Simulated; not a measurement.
# What other settings do to the phonons of Sb (Pm-3m, 1 atom in the cell)

Which inputs matter for the phonons of Sb (Pm-3m, 1 atom in the cell), and which break the run?

Calculated with an electronic-structure code; DFT PBEsol, scalar-relativistic, plane waves, norm-conserving pseudopotentials.

This is a report of a sequence of runs, with most program output left out.

This is not the structure that Sb takes at ambient pressure and room temperature (space group No. 166); it is a model or a phase of other conditions.

## Step 1: Set-up

Symmetry: Pm-3m, No. 221, cubic system. Conventional cell: a = 3.060 Å, b = 3.060 Å, c = 3.060 Å, α = 90.00°, β = 90.00°, γ = 90.00°. Sb has 6 Sb at 3.06 Å nearest.

## Step 2: Response at finite wavevector

The cell comes from relaxations at this level that are not shown. Stability and thermal properties need the whole zone. Linear response on a 4×4×4 q mesh gives force constants as far as a supercell of that size would.

File input.yaml:

```yaml
crystal:
  lattice:
    - [3.0602051925, 0.0, 0.0]
    - [0.0, 3.0602051925, 0.0]
    - [0.0, 0.0, 3.0602051925]
  atoms:
    - { symbol: Sb, position: [0.0, 0.0, 0.0] }
kpoints:
  mp_grid: { grid: [12, 12, 12] }
hamiltonian:
  xc: pbesol
  pseudopotentials: { kind: nc }
scf:
  occupations: { method: methfessel_paxton, width: 0.15 }
output:
  eigenvalues: true
phonons:
  method: dfpt
  qmesh: [4, 4, 4]
  temperatures: { t_max: 1000, t_step: 50 }
  qpath:
    path:
      - [[0.0, 0.0, 0.0], [0.0, 0.5, 0.0], [0.5, 0.5, 0.0], [0.0, 0.0, 0.0], [0.5, 0.5, 0.5], [0.0, 0.5, 0.0]]
      - [[0.5, 0.5, 0.5], [0.5, 0.5, 0.0]]
    npoints: 10
```

Run with:

```sh
> dft run input.yaml --threads 4 --pin off --max-ram 7168MiB --backend cpu --events-out ev --progress --plain --runs-dir out
```

The job ended after 2.6 min (4 threads of Arm Neoverse V2, shared host; peak memory 2.6 GiB; 10 min of CPU time).

This step gave:

```yaml
volume_per_atom: 28.66 Å³
gap_on_the_k_mesh: 0 eV
sum_rule_residual_before_enforcement: 1.37e-4 eV/Å²
lowest_frequency_on_the_path: -131.7 cm⁻¹
highest_frequency_on_the_path_or_at_a_solved_wavevector: 126.8 cm⁻¹
lowest_mode_on_the_q_mesh_acoustic_modes_at_gamma_apart: -131.7 cm⁻¹
```

Frequencies (cm⁻¹) solved at each irreducible wavevector; negative means imaginary. Frequencies by wavevector, by row:

```
q in reciprocal lattice units  star  mode 1  mode 2  mode 3
                        0 0 0     1       0       0       0
                     0 0 0.25     6    29.9    29.9    96.4
                     0 0 -0.5     3    35.4    35.4   103.5
                  0 0.25 0.25    12      43      99   117.9
                  0 0.25 -0.5    12    46.8    86.1   109.4
                  0 -0.5 -0.5     3    45.8    86.8    86.8
               0.25 0.25 0.25     8     108     108   126.8
               0.25 0.25 -0.5    12    74.4     106   115.7
               0.25 -0.5 -0.5     6    50.3    50.3   105.9
               -0.5 -0.5 -0.5     1  -131.7  -131.7  -131.7
```

Symmetry leaves 10 wavevectors to solve. The lowest mode among them, the acoustic zeros apart, lies at q = (-0.5, -0.5, -0.5) and is imaginary, 131.7i cm⁻¹, so the energy falls along it.

## Step 3: Test: a typed displacement of 0.08 Å

The change under test: a typed displacement of 0.08 Å. A short step drowns in force noise and a long one picks up anharmonic terms. Against the base run the input also has finite displacements, to which this key belongs, in place of linear response, in a 2×2×2 supercell.

Changes to input.yaml since step 2:

```diff
@@ -17,4 +17,4 @@
 phonons:
-  method: dfpt
-  qmesh: [4, 4, 4]
+  method: fd
+  supercell: [2, 2, 2]
   temperatures: { t_max: 1000, t_step: 50 }
@@ -25 +25,2 @@
     npoints: 10
+  amplitude: 0.08
```

Wall time 94 s (4 threads); peak memory 2.9 GiB.

The run was cut off at the time limit after its SCF cycle had converged; no result of it is taken.

## Step 4: Test: Fermi-Dirac smearing 0.025 eV

The change under test: Fermi-Dirac smearing 0.025 eV. Smearing changes how the states near the Fermi level or the gap screen a displacement. Against the base run the input also has a 2×2×2 q mesh.

input.yaml, the sections that differ from step 3:

```yaml
scf:
  occupations: { method: fermi_dirac, width: 0.025 }
phonons:
  method: dfpt
  qmesh: [2, 2, 2]
  temperatures: { t_max: 1000, t_step: 50 }
  qpath:
    path:
      - [[0.0, 0.0, 0.0], [0.0, 0.5, 0.0], [0.5, 0.5, 0.0], [0.0, 0.0, 0.0], [0.5, 0.5, 0.5], [0.0, 0.5, 0.0]]
      - [[0.5, 0.5, 0.5], [0.5, 0.5, 0.0]]
    npoints: 10
# crystal, kpoints, hamiltonian, output: as in step 3
```

Elapsed: 31 s, on 4 threads; peak memory 1.1 GiB.

This step gave:

- sum-rule residual before enforcement: 1.58e-5 eV/Å²
- lowest frequency on the path: -143.2 cm⁻¹
- highest frequency on the path or at a solved wavevector: 84.12 cm⁻¹
- lowest mode on the q mesh (acoustic modes at Γ apart): -143.2 cm⁻¹

Frequencies (cm⁻¹) solved at each irreducible wavevector; negative means imaginary. Frequencies by wavevector, by row:

```
q in reciprocal lattice units  star  mode 1  mode 2  mode 3
                        0 0 0     1       0       0       0
                     0 0 -0.5     3    35.5    35.5    77.4
                  0 -0.5 -0.5     3    45.8    84.1    84.1
               -0.5 -0.5 -0.5     1  -143.2  -143.2  -143.2
```

With Fermi-Dirac smearing 0.025 eV the modes at the wavevectors that both meshes hold move by up to 26.1 cm⁻¹.

## Step 5: Outcome

* highest frequency, base (4×4×4): 127 cm⁻¹
* highest frequency, Fermi-Dirac smearing 0.025 eV (2×2×2): 84.1 cm⁻¹

With a typed displacement of 0.08 Å the run was stopped at its time limit after 94 s, which says nothing on the setting. With Fermi-Dirac smearing 0.025 eV the modes at the wavevectors that both meshes hold move by up to 26.1 cm⁻¹. The base run itself has imaginary modes: it ran to its end, but the structure is not a minimum. With no gap, or one that is small against the smearing, the frequencies hang on the k mesh and the smearing, most of all near Kohn anomalies. Spin-orbit coupling is left out, which can matter for the heavy elements here. A phonon run warned that its eigensolver left some bands unconverged in a pass. These are harmonic frequencies at zero temperature: anharmonic shifts, linewidths and thermal expansion are left out.

[Logs are printed without paths, hosts, clocks, repeated set-up lines and the standing remarks that a program may print on its own settings, such as how far it seeks lower states.]

[Hosts, paths, dates, database ids (printed as entryN), source tags and the programs' standing remarks are cut or masked in the printed files.]
